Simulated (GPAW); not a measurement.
# Bilayer T-PtS2: surface electronic structure

How far below the vacuum do the levels of bilayer T-PtS2 lie, and where along the normal do they sit? Spin–orbit coupling is left out of the bands unless a step names it.

Main program and level: GPAW 26.7.0; DFT, PBEsol, PAW datasets of GPAW, plane waves, scalar-relativistic.

## Step 1: The structure

It takes space group P-3m1 (No. 164, trigonal). Conventional cell: a = 3.543 Å, b = 3.543 Å, c = 5.039 Å, α = 90.00°, β = 90.00°, γ = 120.00°. Nearest to Pt lie 6 S at 2.34 Å. Nearest to S lie 3 Pt at 2.34 Å. Farther neighbours and most contacts between anions are not listed.

Structure file:

```cif
data_structure
_symmetry_space_group_name_H-M 'P-3m1'
_symmetry_Int_Tables_number 164
_cell_length_a 3.5432
_cell_length_b 3.5432
_cell_length_c 5.0388
_cell_angle_alpha 90.000
_cell_angle_beta 90.000
_cell_angle_gamma 120.000
_cell_volume 54.78
loop_
_atom_site_label
_atom_site_type_symbol
_atom_site_symmetry_multiplicity
_atom_site_Wyckoff_symbol
_atom_site_fract_x
_atom_site_fract_y
_atom_site_fract_z
_atom_site_occupancy
Pt1 Pt 1 a 0.00000 0.00000 0.00000 1
S1 S 2 d 0.66667 0.33333 0.77300 1
```

## Step 2: The crystal that the slab is cut from

The crystal itself, as given and without relaxation, is the reference for what the surface changes.

Input file run.py:

```python
import json
import numpy as np
from ase import Atoms
from ase.parallel import paropen
from gpaw import GPAW, PW, FermiDirac, Mixer, MixerDif, setup_paths

setup_paths.insert(0, '.')
atoms = Atoms(['Pt', 'S', 'S'],
              cell=[[3.5432, 0.0, 0.0], [-1.7716, 3.068501, 0.0], [0.0, 0.0, 5.0388]],
              scaled_positions=[[0.0, 0.0, 0.0], [0.666667, 0.333333, 0.773], [0.333333, 0.666667, 0.227]],
              pbc=(True, True, True))
params = dict(mode=PW(420),
              xc='PBEsol',
              kpts={'size': (6, 6, 6), 'gamma': True},
              occupations=FermiDirac(0.02),
              nbands=-4,
              maxiter=200,
              txt='gs.txt')
atoms.calc = calc = GPAW(**params)
atoms.get_potential_energy()
ef = calc.get_fermi_level()
nk, ns = len(calc.get_ibz_k_points()), calc.get_number_of_spins()
out = dict(free=atoms.get_potential_energy(force_consistent=True), ef=ef, nel=calc.get_number_of_electrons(), cell=atoms.cell[:], frac=atoms.get_scaled_positions(wrap=False),
           eig=[[calc.get_eigenvalues(k, s) for k in range(nk)] for s in range(ns)], forces=atoms.get_forces(apply_constraint=False))
with paropen('out.json', 'w') as f:
    json.dump(out, f, default=lambda a: a.tolist())
```

Command:

```
$ gpaw-setup -f PBEsol Pt > setup.log
$ gpaw-setup -f PBEsol S > setup.log
$ OMP_NUM_THREADS=1 mpirun -n 4 gpaw python run.py > run.log
```

Numbers of over 12 decimals in the logs are rounded to 6 here.

Output:

```text
__  _  _
 | _ |_)|_||  |
 |__||  | ||/\| - 26.7.0

units:  Angstrom and eV
cores:  4
OpenMP: True

Versions:

Paths:

Git-hashes:

OMP_NUM_THREADS: 1

Environment variables:
  GPAW_CPUPY:          False
  GPAW_DEBUG:          False
  GPAW_MPI_BACKEND:    cgpaw
  GPAW_MPI_OPTIONS:    None
  GPAW_NO_C_EXTENSION: False
  GPAW_NO_GPU_MPI:     False
  GPAW_TRACE:          False
  GPAW_USE_GPUS:       False

Input parameters:
  mode=PW(ecut=420.0),
  kpts=MonkhorstPack(size=(6, 6, 6), gamma=True),
  maxiter=200,
  nbands=-4,
  occupations=Occupations(name='fermi-dirac', width=0.02, fixmagmom=False),
  xc=XC(name='PBEsol')

Diagonalizing LCAO Hamiltonian
Converting LCAO to pw mode

            S

         S

       Pt

Atoms  # Å, Bohr magnetons
|   | symbol |         x |        y |        z |    initial magnetic moments |
|---|--------|-----------|----------|----------|-----------------------------|
| 0 |     Pt |  0.000000 | 0.000000 | 0.000000 | ( 0.0000,  0.0000,  0.0000) |
| 1 |      S |  1.771602 | 1.022833 | 3.894992 | ( 0.0000,  0.0000,  0.0000) |
| 2 |      S | -0.000002 | 2.045668 | 1.143808 | ( 0.0000,  0.0000,  0.0000) |

Unit cell  # Å
| periodic |         x |        y |        z |  lengths |     angles |
|----------|-----------|----------|----------|----------|------------|
|      yes |  3.543200 | 0.000000 | 0.000000 | 3.543200 |  90.000000 |
|      yes | -1.771600 | 3.068501 | 0.000000 | 3.543200 |  90.000000 |
|      yes |  0.000000 | 0.000000 | 5.038800 | 5.038800 | 120.000002 |

Number of symmetries: 2
Symmetry operations  # r_c * U_cc + t_c -> r_c
|   | kind |            matrix            |
|---|------|------------------------------|
| 0 |  E   |  1, 0, 0,  0, 1, 0,  0, 0, 1 |
| 1 |  i   | -1, 0, 0,  0,-1, 0,  0, 0,-1 |

BZ-sampling:
  Number of BZ points: 216
  Number of IBZ points: 112

  Monkhorst-Pack size: [6, 6, 6]
  Monkhorst-Pack shift: [0.083333, 0.083333, 0.083333]

K-points  # in reciprocal-cell coordinates
|     |                                coordinates |     weight |
|-----|--------------------------------------------|------------|
|   0 | (  0.00000000,   0.00000000,   0.00000000) | 0.00462963 |
|   1 | (  0.00000000,   0.00000000,   0.16666667) | 0.00925926 |
|   2 | (  0.00000000,   0.00000000,   0.33333333) | 0.00925926 |
|   3 | (  0.00000000,   0.00000000,   0.50000000) | 0.00462963 |
|   4 | (  0.00000000,   0.16666667,  -0.33333333) | 0.00925926 |
|   5 | (  0.00000000,   0.16666667,  -0.16666667) | 0.00925926 |
|   6 | (  0.00000000,   0.16666667,   0.00000000) | 0.00925926 |
|   7 | (  0.00000000,   0.16666667,   0.16666667) | 0.00925926 |
|   8 | (  0.00000000,   0.16666667,   0.33333333) | 0.00925926 |
|   9 | (  0.00000000,   0.16666667,   0.50000000) | 0.00925926 |
| ... |                                            |            |
| 111 | (  0.50000000,   0.50000000,   0.50000000) | 0.00462963 |

Plane wave coefficients: 1096
Cutoff: 420.0 eV

Spin-components: 1 (collinear spins)
Bands:           18
Projectors:      16
Spin-degeneracy: 2
Datatype:        complex128

  Storage: CPU
  Wave functions: 33_643_008 bytes (8_410_752 per core)
  Projectors: 42_988_288 bytes (10_747_072 per core)

Parallelization:
  kpt:    4
  domain: 1
  band:   1

Density:
  Valence electrons: 28.0
  Components: 1
  Grid points: [18 18 24]
  Charge: 0.0  # |e|

Potential:
  Grid points: [18 18 24]

species:
  Pt:
    name:    Platinum
    Z:       78.0
    valence: 16
    core:    62
    charge:  0.0  # [|e|]
    compensation charges:
      type: gauss
      rc: 0.41  # [Å]
      lmax: 2
    cutoffs:
      filter: 2.26  # [Å]
      core: 2.26  # [Å]
    projectors
    | kind |    occ | energy [eV] | rcut [Å] |
    |------|--------|-------------|----------|
    |   6s |  1.000 |      -5.666 |    1.307 |
    |   5p |  6.000 |     -56.073 |    1.371 |
    |   6p |  0.000 |      -0.783 |    1.371 |
    |   5d |  9.000 |      -6.179 |    1.307 |
    |    s |        |      21.545 |    1.307 |
    |    d |        |      21.032 |    1.307 |

    Using partial waves for Pt as LCAO basis

  S:
    name:    Sulfur
    Z:       16.0
    valence: 6
    core:    10
    charge:  0.0  # [|e|]
    compensation charges:
      type: gauss
      rc: 0.24  # [Å]
      lmax: 2
    cutoffs:
      filter: 1.77  # [Å]
      core: 1.66  # [Å]
    projectors
    | kind |    occ | energy [eV] | rcut [Å] |
    |------|--------|-------------|----------|
    |   3s |  2.000 |     -17.192 |    0.974 |
    |   3p |  4.000 |      -6.978 |    0.979 |
    |    s |        |      10.020 |    0.974 |
    |    p |        |      20.234 |    0.979 |
    |    d |        |       0.000 |    0.900 |

    Using partial waves for S as LCAO basis

Reference energy: -521915.989661  # eV

eigensolver:
  PPCG
  Converge bands: occupied
  niter=2

density mixing:
  MSR1-Mixer
  Pratt-step length: 0.05
  Maximum mixing coefficient: 0.75
  Old densities: 10
  SVD Regularization: 0.005
  Good broyden scale: 1.0
  Trust region scale: 1.0
  Backstep threshold: 4.0
  History deletion threshold: 6.0
  Fourier metric: weight=20.0, sigma=0.015

occupation numbers:
  Fermi-Dirac:
    width: 0.0200  # eV

poisson solver:
  ecut: 3360.0  # eV

xc functional:
  name: PBEsol with 2 nearest neighbor stencil

Initialization done in: 1.488 s

convergence criteria:
- Maximum [total energy] change in last 3 cyles: 0.0005 eV / valence electron
- Maximum integral of absolute [dens]ity change: 0.0001 electrons / valence electron
- Maximum integral of absolute [eigenst]ate change: 4e-08 eV^2 / valence electron
maximum number of iterations: 200

SCF iterations
|iter     |     time |      energy | eigst |  dens |
|---------|----------|-------------|-------|-------|
|iter:   1|       0s |  -18.669177 | +0.38 |       |
|iter:   2|       1s |  -18.164504 | -1.33 | -1.07 |
|iter:   3|       1s |  -17.178061 | -0.89 | -1.13 |
|iter:   4|       2s |  -17.149885 | -2.39 | -1.65 |
|iter:   5|       2s |  -17.132419 | -2.96 | -1.86 |
|iter:   6|       3s |  -17.132451 | -4.42 | -2.86 |
|iter:   7|       3s |  -17.132513c| -4.98 | -3.25 |
|iter:   8|       4s |  -17.132516c| -6.32 | -4.10c|
|iter:   9|       5s |  -17.132517c| -7.23 | -4.52c|
|iter:  10|       5s |  -17.132517c| -7.77c| -4.84c|

Converged in 10 steps
SCF loop duration: 5.561 s (0.556 s/step)
Energy contributions relative to reference atoms: (reference = -521915.989661)

Energy contributions:
  Kinetic:           7.747529
  Coulomb:          -8.879905
  Zero:             -0.460687
  External:          0.000000
  Xc:              -15.539454
  Entropy:          -0.000000
  Spinorbit:         0.000000
  ----------------------------
  Free energy:     -17.132517
  Extrapolated:    -17.132517

dipole moment: (-6.157545, -10.665181, -17.513344)  # |e|*Ang

Fermi level: 7.761
Eigenvalues  # (at kpt = [0.000, 0.000, 0.000])
| band index |      eig [eV] | occ [0-2] |
|------------|---------------|-----------|
|          0 |       -46.620 |     2.000 |
|        ... |               |           |
|          6 |         0.244 |     2.000 |
|          7 |         0.356 |     2.000 |
|          8 |         3.278 |     2.000 |
|          9 |         3.278 |     2.000 |
|         10 |         5.495 |     2.000 |
|         11 |         6.181 |     2.000 |
|         12 |         6.181 |     2.000 |
|         13 |         7.181 |     2.000 |
|         14 |         9.729 |     0.000 |
|         15 |         9.729 |     0.000 |
|         16 |        11.944 |     0.000 |
|         17 |        12.915 |     0.000 |

Gap: 0.829 eV
Transition (v -> c):
  (s=0, k=29, n=13, [0.17, -0.17, 0.17]) -> (s=0, k=68, n=14, [0.33, 0.00, -0.33])
Direct/indirect transitions are different
Direct gap: 1.372 eV
Transition at: (s=0, k=68, n=13, [0.33, 0.00, -0.33])

Forces  # eV/Ang
|        x |        y |        z |
|----------|----------|----------|
|  0.00000 |  0.00000 |  0.00000 |  # Pt   0
| -0.00002 |  0.00011 | -0.97043 |  # S    1
|  0.00002 | -0.00011 |  0.97043 |  # S    2

Force computation time: 0.052  # s
```

Elapsed: 8.6 s, on 4 MPI ranks of Intel Xeon 6975P-C (Granite Rapids), shared host; 33 s of CPU time.

A gap read on the k-mesh alone can miss the band edges.

Numbers from this step:

```yaml
free_energy: -17.13 eV
fermi_energy: 7.761 eV
gap_on_the_k_mesh: 0.8289 eV
```

At this level the gap is 0.83 eV on the k-mesh of the self-consistent run, which can miss the band edges.

[end of part 1 of 4]

[Logs are printed without paths, hosts, clocks, repeated set-up lines and the standing remarks that a program may print on its own settings, such as how far it seeks lower states.]

[Hosts, paths, dates, database ids (printed as entryN), source tags and the programs' standing remarks are cut or masked in the printed files.]

[Maps of the electrostatic potential energy from the unnamed code leave out the sawtooth potential of an applied field or a dipole correction, so their vacuum need not be flat; work functions include it.]
